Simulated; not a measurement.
## Angle-resolved view of the (001) face of ScSi2 (slab Sc3Si4)

Wanted: the bands by layer, the work function or ionisation potential, and valence spectra of the (001) face of ScSi2 (slab Sc3Si4).

Calculated with an electronic-structure code; DFT, PBE, plane-wave PAW, default files, scalar-relativistic.

Report form: the programs' logs are mostly left out.

## Step 1: Starting point

Symmetry: P6/mmm, No. 191, hexagonal system. The conventional cell has a = 3.660 Å, b = 3.660 Å, c = 3.870 Å, α = 90.00°, β = 90.00°, γ = 120.00°. Nearest to Sc lie 12 Si at 2.87 Å. Nearest to Si lie 3 Si at 2.11 Å and 6 Sc at 2.87 Å. Farther neighbours are not listed.

## Step 2: The crystal that the slab is cut from

The crystal itself, as given and without relaxation, is the reference for what the surface changes.

File input.yaml:

```yaml
crystal:
  lattice:
    - [3.66, 0.0, 0.0]
    - [-1.83, 3.1696529779, 0.0]
    - [0.0, 0.0, 3.87]
  atoms:
    - { symbol: Sc, position: [0.0, 0.0, 0.0] }
    - { symbol: Si, position: [0.6666666667, 0.3333333333, 0.5] }
    - { symbol: Si, position: [0.3333333333, 0.6666666667, 0.5] }
kpoints:
  mp_grid: { grid: [6, 6, 6] }
scf:
  occupations: { method: fermi_dirac, width: 0.05 }
  n_extra_bands: 4
hamiltonian:
  xc: pbe
  pseudopotentials: { kind: paw }
output:
  forces: true
  stress: true
```

Run with:

```
$ dft run input.yaml --threads 2 --pin off --max-ram 4096MiB --backend cpu --events-out ev --progress --plain --runs-dir out
```

Run time: 0.77 s. Hardware: 2 threads of Arm Neoverse V1, shared host; peak memory 0.3 GiB; 1.4 s of CPU time.

This step gave:

* free energy: -3407.7115 eV
* energy at zero smearing: -3407.7043 eV
* smearing term TS: 0.01426 eV
* Fermi energy: 12.77 eV
* symmetry operations: 24
* pressure: 25.16 GPa

At this lattice the functional leaves a pressure of 25.2 GPa, which widens the bands against the functional's own equilibrium.

The run ends at a pressure of 25.16 GPa.

## Step 3: Relaxing the atoms

System of this step: Sc3Si4. The cell holds 7 atoms: 3 Sc and 4 Si. Its edges and angles: a = 3.660 Å, b = 3.660 Å, c = 21.740 Å, α = 90.0°, β = 90.0°, γ = 120.0°. It derives from ScSi2. How the cell was made: not stoichiometric; both faces alike. Regions: L1, 1 atom (1 Sc); L2, 2 atoms (2 Si); L3, 1 atom (1 Sc); rest, 3 atoms (2 Si and 1 Sc). Vacuum lies along c.

Levels and vacuum steps follow bond lengths, so the atoms are relaxed first. 1 atoms are held to stand for the bulk.

File input.yaml:

```yaml
crystal:
  lattice:
    - [3.66, 0.0, 0.0]
    - [-1.83, 3.1696529779, 0.0]
    - [0.0, 0.0, 21.74]
  atoms:
    - { symbol: Sc, position: [0.0, 0.0, 0.678012879] }
    - { symbol: Si, position: [0.333333333, 0.666666667, 0.58900644] }
    - { symbol: Si, position: [0.666666667, 0.333333333, 0.58900644] }
    - { symbol: Sc, position: [0.0, 0.0, 0.5] }
    - { symbol: Si, position: [0.333333333, 0.666666667, 0.41099356] }
    - { symbol: Si, position: [0.666666667, 0.333333333, 0.41099356] }
    - { symbol: Sc, position: [0.0, 0.0, 0.321987121] }
kpoints:
  mp_grid: { grid: [12, 12, 1] }
scf:
  occupations: { method: fermi_dirac, width: 0.05 }
  n_extra_bands: 8
hamiltonian:
  xc: pbe
  pseudopotentials: { kind: paw }
output:
  forces: true
  write_potential: true
  volumetric_format: []
relax:
  f_tol: 0.03
  max_steps: 45
  constraints: [{ sites: [3] }]
```

The job ended after 20 s (2 threads; peak memory 0.57 GiB; 40 s of CPU time).

Step by step:

| step | energy less that of the first step (eV) | largest force component (eV/Å) |
| --- | --- | --- |
| 1 | 0.0000 | 0.7409 |
| 2 | -0.0819 | 0.4008 |
| 3 | -0.1054 | 0.0045 |
| 4 | -0.1054 | 0.0041 |

The run keeps the 24 symmetry operations that it works with, so distortions that break them were not tested.

The atoms that moved most (Å):

| atom | dx | dy | dz | length |
| --- | --- | --- | --- | --- |
| Sc1 | 0.000 | 0.000 | -0.140 | 0.140 |
| Sc7 | 0.000 | 0.000 | 0.140 | 0.140 |

The relaxed structure:

```cif
data_structure
_symmetry_space_group_name_H-M 'P 1'
_symmetry_Int_Tables_number 1
_cell_length_a 3.6600
_cell_length_b 3.6600
_cell_length_c 21.7400
_cell_angle_alpha 90.000
_cell_angle_beta 90.000
_cell_angle_gamma 120.000
_cell_volume 252.20
loop_
_atom_site_label
_atom_site_type_symbol
_atom_site_fract_x
_atom_site_fract_y
_atom_site_fract_z
_atom_site_occupancy
Sc1 Sc 0.00000 0.00000 0.67158 1
Si2 Si 0.33333 0.66667 0.58879 1
Si3 Si 0.66667 0.33333 0.58879 1
Sc4 Sc 0.00000 0.00000 0.50000 1
Si5 Si 0.33333 0.66667 0.41121 1
Si6 Si 0.66667 0.33333 0.41121 1
Sc7 Sc 0.00000 0.00000 0.32842 1
```

This step gave:

```
free energy               : -8950.0528 eV
energy at zero smearing   : -8950.0324 eV
smearing term TS          : 0.04075 eV
Fermi energy              : 3.458 eV
work function, upper face : 3.824 eV
work function, lower face : 3.824 eV
```

The relaxation ends 15 meV an atom lower, with a largest force component of 0.0041 eV/Å on the free atoms.

## Step 4: Bands by layer

This is the main run. States are solved along the surface zone's path and weighed by where they lie along the normal, since photoemission sees the top layers.

File input.yaml:

```yaml
crystal:
  lattice:
    - [3.66, 0.0, 0.0]
    - [-1.83, 3.1696529779, 0.0]
    - [0.0, 0.0, 21.74]
  atoms:
    - { symbol: Sc, position: [0.0, 0.0, 0.6715763037] }
    - { symbol: Si, position: [0.3333333333, 0.6666666667, 0.5887903674] }
    - { symbol: Si, position: [0.6666666667, 0.3333333333, 0.5887903674] }
    - { symbol: Sc, position: [0.0, 0.0, 0.5] }
    - { symbol: Si, position: [0.3333333333, 0.6666666667, 0.4112096326] }
    - { symbol: Si, position: [0.6666666667, 0.3333333333, 0.4112096326] }
    - { symbol: Sc, position: [0.0, 0.0, 0.3284236963] }
kpoints:
  mp_grid: { grid: [12, 12, 1] }
scf:
  occupations: { method: fermi_dirac, width: 0.05 }
  n_extra_bands: 8
hamiltonian:
  xc: pbe
  pseudopotentials: { kind: paw }
output:
  forces: true
  write_potential: true
  volumetric_format: []
  efg: { contact_densities: true }
  dos:
    projected: true
    de: 0.05
    e_range: [-30, 12]
    method: { smearing: { sigma: 0.15, scheme: gaussian } }
  eigenstates:
    kpoints:
      - [0.33333333, 0.33333333, 0.0]
      - [0.31666667, 0.31666667, 0.0]
      - [0.3, 0.3, 0.0]
      - [0.28333333, 0.28333333, 0.0]
      - [0.26666667, 0.26666667, 0.0]
      - [0.25, 0.25, 0.0]
      # [... 40 more points ...]
      - [0.36666667, 0.26666667, 0.0]
      - [0.35, 0.3, 0.0]
    e_range: [-8.0, 4.0]
    unfold:
      supercell_matrix: [[1, 0, 0], [0, 1, 0], [0, 0, 1]]
      layers:
        axis: 3
        edges: [0.137994, 0.433245, 0.455497, 0.544503, 0.566755, 0.862006]
```

Run time: 18 s. Hardware: 2 threads; peak memory 0.61 GiB; 36 s of CPU time.

Numbers from this step:

| Property | Result |
| --- | --- |
| zero of energy | Fermi level |
| share of occupied states in no projected shell | 0.0125 of the occupied states in the window |
| DOS at the Fermi level | 5.060 states/eV/cell |

A(k,E), total over k along the path and E. Zero: Fermi level.

Ten even steps from '_' (0.04 eV⁻¹) to '@' (5.36 eV⁻¹), each cell a mean:
```
++==----::::==####++++++++++++++**%%@@##**==========++++++++
::--====++======##%%**======++%%%%%%##==------======--::::::
##**++++++++==----==##%%%%%%%%****++==----==++++++++****####
++******++******++++****##******==::..::----::....------++++
....::======**%%@@@@##########**++======--::::::::::..::....
______..--====++****##########**++++--::....::::..__....____
______..::--==--......::::::::::==++==....________....______
____..::::::::::::::............::--====--....__..::..______
....::..::..____..::::::----::::::::::======----==--::::....
==::..::..__________....::::..________..--------::......--==
--==--..____________..==**==::__________..::::::::::::--==--
==--::::__________..++******++--..________..--++++++========
..::::..::..____::==++--..::++====::....::::::--------::::..
____......::::::==----______::--::==++++--::--::::....______
______..::..::++--==..______..==------==++**==--::__________
________..--==::====::::::::::--==....::--::::--==..________
________..++--::--..............--::..::________..--..______
______..--::::++::______________..++::____________..--______
__..::--..__::--::::..______..::::--::______________::--..__
::----..__..--____..::::::::::..__..--________________::--::
::::..____--..______________________..::________________::::
________::::__________________________::..__________________
```
Columns: k along the path (Å⁻¹) from 0 to 2.71; rows upwards: E (eV) from -7.7 to 1.40.

A(k,E), top over k along the path and E. Zero: Fermi level.

Ten even steps from '0' (0.02 eV⁻¹) to '9' (2.03 eV⁻¹), each cell a mean:
```
544322477555555679975444445555
334454457964446898633334444333
986665433478788665433466677889
677667775556876632123422234466
112444689987777654454222221221
000134446677677755421111101100
000123331112222245411000011000
001211222111111122343110121000
012111001222222211234433432210
321110000011221000012333211123
232100000014652100000121112232
322100000257675310000123333223
111121002453125442112212222111
001101224330002324542222110000
000111253410001333345543200000
000012424322122341112223410000
000014323101111132110000131000
000242141000000014100000013000
012310221100000112200000002310
333101300011111000300000000233
221003100000000000120000000022
000022000000000000021000000000
```
Columns: k along the path (Å⁻¹) from 0 to 2.71; rows upwards: E (eV) from -7.7 to 1.40.

A(k,E), middle over k along the path and E. Zero: Fermi level.

Ten even steps from '_' (0.01 eV⁻¹) to '@' (1.06 eV⁻¹), each cell a mean:
```
**==::....::++**==--::::::::::--==**##%%##++==------====++**
..::--::....::--++**==========++**##%%++==========--::......
::::::----::....::--**@@@@@@##++**++--::................::::
::::----------::::==++==----**##==..........______......::::
____..::::::--++%%@@++------++++==::................__....__
______..::====**##++++******++====--::..____....____....____
______..::==****::....::::::..::--++==..__________....______
____..::::====----::..........::----====::________::..______
..::::::==--..__..::------------::::==++==::....::::::::....
++--::==::__________..........______..::++++--::::....::--++
==**++::______________..::..____________..====--::--==++++==
%%++--::..__________::------::..__________..++##%%####**##%%
::==--::::..______::::......::::::..__..::::--==========--::
__..----..............______......::----::::==----::....____
______::--....--::::__________::..::::::--++::....__________
________::--::..::::..........::::..__::--::......__________
________..----..::______________....::--..________..________
________....::++::______________..==--______________..______
______..____..::----::........----::..________________..____
____..______..____..----------::____..______________________
..________..____________..____________..__________________..
__________..__________________________..____________________
```
Columns: k along the path (Å⁻¹) from 0 to 2.71; rows upwards: E (eV) from -7.7 to 1.40.

Peaks of A(k,E) at the labelled points: for each region the eleven nearest the zero at most, each over 6 % of that point's highest, and the highest may be left out; weight and spread sum the levels within three half widths or 0.3 eV, so near peaks share levels. Peaks of the spectral function, the first 40 of 57 rows:

| point | weight on | E (eV) | A (1/eV) | weight near the peak | rms spread of levels (eV) |
| --- | --- | --- | --- | --- | --- |
| K | total | -7.16 | 1.856 | 2 | 0.24 |
| K | total | -6.7 | 1.86 | 2 | 0.24 |
| K | total | -3.38 | 3.445 | 2 | 0 |
| K | total | -2.64 | 3.456 | 2 | 0 |
| K | total | 0.3 | 4.947 | 4 | 0.118 |
| K | top | -7.16 | 0.708 | 0.788 | 0.24 |
| K | top | -6.7 | 0.752 | 0.788 | 0.24 |
| K | top | -3.38 | 0.88 | 0.501 | 0 |
| K | top | -2.64 | 1.038 | 0.604 | 0 |
| K | top | 0.32 | 2.291 | 1.87 | 0.118 |
| K | middle | -7.16 | 0.137 | 0.12 | 0.232 |
| K | middle | -3.38 | 1.176 | 0.705 | 0 |
| K | middle | -2.64 | 0.793 | 0.446 | 0 |
| K | middle | 0.16 | 0.341 | 0.212 | 0.103 |
| Γ | total | -6.72 | 1.656 | 1 | 0 |
| Γ | total | -5.2 | 1.715 | 1 | 0 |
| Γ | total | -3.32 | 4.022 | 4 | 0.193 |
| Γ | total | -2.96 | 4.086 | 4 | 0.193 |
| Γ | total | -2.18 | 2.094 | 1 | 0 |
| Γ | total | -0.94 | 4.186 | 3 | 0.149 |
| Γ | total | -0.2 | 5.201 | 4 | 0.212 |
| Γ | total | 0.5 | 5.507 | 4 | 0.246 |
| Γ | top | -6.72 | 0.445 | 0.264 | 0 |
| Γ | top | -5.2 | 0.613 | 0.357 | 0 |
| Γ | top | -3.3 | 1.508 | 1.58 | 0.193 |
| Γ | top | -2.96 | 1.684 | 1.58 | 0.193 |
| Γ | top | -2.18 | 0.747 | 0.346 | 0 |
| Γ | top | -0.92 | 1.427 | 1.062 | 0.156 |
| Γ | top | -0.64 | 1.418 | 2.407 | 0.345 |
| Γ | top | -0.2 | 2.258 | 1.78 | 0.21 |
| Γ | top | 0.5 | 1.925 | 1.455 | 0.26 |
| Γ | middle | -6.72 | 0.541 | 0.335 | 0 |
| Γ | middle | -5.2 | 0.202 | 0.114 | 0 |
| Γ | middle | -3.32 | 0.477 | 0.331 | 0.151 |
| Γ | middle | -2.18 | 0.502 | 0.282 | 0 |
| Γ | middle | -0.96 | 0.851 | 0.546 | 0.102 |
| Γ | middle | 0.5 | 1.41 | 0.937 | 0.167 |
| M | total | -4.76 | 2.672 | 2 | 0.107 |
| M | total | -3.96 | 2.175 | 2 | 0.279 |
| M | total | -3.36 | 3.392 | 2 | 0.046 |

The DOS has structure finer than the step of the table below, so its rows give means over 1 eV, whole bins alone (the curve runs from -30.0 to 1.12 eV). Peaks (eV: height): total -28.6: 35.8, 0.2: 7.85; Si 3p -5.9: 1.89, -4.8: 3.06, -4.3: 3.09, -3.8: 2.72; Sc 3d -1.8: 2.22, 0.2: 5.36; Si 3s -12.9: 0.892, -12.5: 0.916, -11.7: 0.874, -11.0: 1.36; Sc 4s -2.0: 0.325, -0.6: 1.65.

* holds the states left over by the projection beside any projected weight of its own. Table of DOS by E, zero at the Fermi level; means over each step; values in states/eV/cell:

| E (eV) | total | Si 3p | Sc 3d | Si 3s | Sc 4s | Sc 4p* | Sc 3p |
| --- | --- | --- | --- | --- | --- | --- | --- |
| -29 | 9.20 | 0.0823 | 0.00493 | 0.0142 | 0.00754 | 0 | 9.09 |
| -28 | 8.80 | 0.0955 | 0.00479 | 0.0125 | 0.00650 | 0 | 8.68 |
| -27 | 0 | 0 | 0 | 0 | 0 | 0 | 0 |
| -26 | 0 | 0 | 0 | 0 | 0 | 0 | 0 |
| -25 | 0 | 0 | 0 | 0 | 0 | 0 | 0 |
| -24 | 0 | 0 | 0 | 0 | 0 | 0 | 0 |
| -23 | 0 | 0 | 0 | 0 | 0 | 0 | 0 |
| -22 | 0 | 0 | 0 | 0 | 0 | 0 | 0 |
| -21 | 0 | 0 | 0 | 0 | 0 | 0 | 0 |
| -20 | 0 | 0 | 0 | 0 | 0 | 0 | 0 |
| -19 | 0 | 0 | 0 | 0 | 0 | 0 | 0 |
| -18 | 0 | 0 | 0 | 0 | 0 | 0 | 0 |
| -17 | 0 | 0 | 0 | 0 | 0 | 0 | 0 |
| -16 | 0 | 0 | 0 | 0 | 0 | 0 | 0 |
| -15 | 0 | 0 | 0 | 0 | 0 | 0 | 0 |
| -14 | 0.0668 | 0.00212 | 6.2e-4 | 0.0453 | 0.0181 | 5.5e-4 | 0 |
| -13 | 0.941 | 0.120 | 0.0213 | 0.643 | 0.140 | 0.0144 | 0 |
| -12 | 1.27 | 0.328 | 0.0671 | 0.761 | 0.0883 | 0.0232 | 0 |
| -11 | 1.43 | 0.453 | 0.117 | 0.807 | 0.0261 | 0.0257 | 0 |
| -10 | 0.437 | 0.174 | 0.0403 | 0.210 | 0.00546 | 0.00662 | 0 |
| -9 | 1.38 | 0.722 | 0.107 | 0.500 | 0.0257 | 0.0200 | 0 |
| -8 | 0.892 | 0.493 | 0.0829 | 0.299 | 0.00692 | 0.0106 | 0 |
| -7 | 0.999 | 0.686 | 0.0859 | 0.176 | 0.0395 | 0.0110 | 0 |
| -6 | 2.01 | 1.53 | 0.168 | 0.161 | 0.118 | 0.0277 | 0 |
| -5 | 2.92 | 2.32 | 0.301 | 0.104 | 0.151 | 0.0430 | 0 |
| -4 | 2.84 | 2.27 | 0.385 | 0.0284 | 0.0964 | 0.0579 | 0 |
| -3 | 1.73 | 1.11 | 0.521 | 0.00783 | 0.0426 | 0.0467 | 0 |
| -2 | 2.80 | 0.877 | 1.45 | 0.138 | 0.193 | 0.144 | 0 |
| -1 | 3.07 | 0.669 | 1.54 | 0.185 | 0.507 | 0.162 | 0 |
| 0 | 5.66 | 0.749 | 3.54 | 0.255 | 0.651 | 0.466 | 0 |

Sums over each group's atoms; a table of it gives point samples, which can step over narrow peaks. The DOS of the group by E, zero at the Fermi level; 7 of 13 lines; values in states/eV:

| E (eV) | layer 2: Si 3p | other layers: Si 3p | layer 1: Sc 3d | other layers: Sc 3d | layer 3: Sc 3d | layer 2: Si 3s | other layers: Si 3s |
| --- | --- | --- | --- | --- | --- | --- | --- |
| -29 | 0.00747 | 0.00747 | 1.9e-4 | 1.9e-4 | 2.1e-4 | 0.00157 | 0.00157 |
| -28 | 0.0367 | 0.0367 | 3.3e-4 | 3.3e-4 | 0.00267 | 0.00434 | 0.00434 |
| -27 | 0 | 0 | 0 | 0 | 0 | 0 | 0 |
| -26 | 0 | 0 | 0 | 0 | 0 | 0 | 0 |
| -25 | 0 | 0 | 0 | 0 | 0 | 0 | 0 |
| -24 | 0 | 0 | 0 | 0 | 0 | 0 | 0 |
| -23 | 0 | 0 | 0 | 0 | 0 | 0 | 0 |
| -22 | 0 | 0 | 0 | 0 | 0 | 0 | 0 |
| -21 | 0 | 0 | 0 | 0 | 0 | 0 | 0 |
| -20 | 0 | 0 | 0 | 0 | 0 | 0 | 0 |
| -19 | 0 | 0 | 0 | 0 | 0 | 0 | 0 |
| -18 | 0 | 0 | 0 | 0 | 0 | 0 | 0 |
| -17 | 0 | 0 | 0 | 0 | 0 | 0 | 0 |
| -16 | 0 | 0 | 0 | 0 | 0 | 0 | 0 |
| -15 | 0 | 0 | 0 | 0 | 0 | 0 | 0 |
| -14 | 9.2e-6 | 9.2e-6 | 0 | 0 | 8.3e-6 | 5.3e-4 | 5.3e-4 |
| -13 | 0.0634 | 0.0634 | 0.00645 | 0.00645 | 0.00826 | 0.391 | 0.391 |
| -12 | 0.156 | 0.156 | 0.0168 | 0.0168 | 0.0284 | 0.357 | 0.357 |
| -11 | 0.314 | 0.314 | 0.0437 | 0.0437 | 0.0828 | 0.568 | 0.568 |
| -10 | 0.0327 | 0.0327 | 0.00448 | 0.00448 | 0.00668 | 0.0415 | 0.0415 |
| -9 | 0.395 | 0.395 | 0.0315 | 0.0315 | 0.0441 | 0.263 | 0.263 |
| -8 | 0.200 | 0.200 | 0.0183 | 0.0183 | 0.0270 | 0.116 | 0.116 |
| -7 | 0.372 | 0.372 | 0.0279 | 0.0279 | 0.0476 | 0.114 | 0.114 |
| -6 | 0.844 | 0.844 | 0.0510 | 0.0510 | 0.0837 | 0.0837 | 0.0837 |
| -5 | 1.39 | 1.39 | 0.102 | 0.102 | 0.162 | 0.0674 | 0.0674 |
| -4 | 1.06 | 1.06 | 0.0941 | 0.0941 | 0.160 | 0.0105 | 0.0105 |
| -3 | 0.538 | 0.538 | 0.113 | 0.113 | 0.306 | 8.0e-4 | 8.0e-4 |
| -2 | 0.517 | 0.517 | 0.534 | 0.534 | 0.686 | 0.0835 | 0.0835 |
| -1 | 0.326 | 0.326 | 0.507 | 0.507 | 0.657 | 0.0761 | 0.0761 |
| 0 | 0.388 | 0.388 | 1.52 | 1.52 | 0.448 | 0.0920 | 0.0920 |
| 1 | 0.265 | 0.265 | 1.83 | 1.83 | 1.17 | 0.0663 | 0.0663 |

(Part 1 of 2 ends here.)

[Logs are printed without paths, hosts, clocks, repeated set-up lines and the standing remarks that a program may print on its own settings, such as how far it seeks lower states.]

[Hosts, paths, dates, database ids (printed as entryN), source tags and the programs' standing remarks are cut or masked in the printed files.]

[Maps of the electrostatic potential energy from the program leave out the sawtooth potential of an applied field or a dipole correction, so their vacuum need not be flat; work functions include it.]
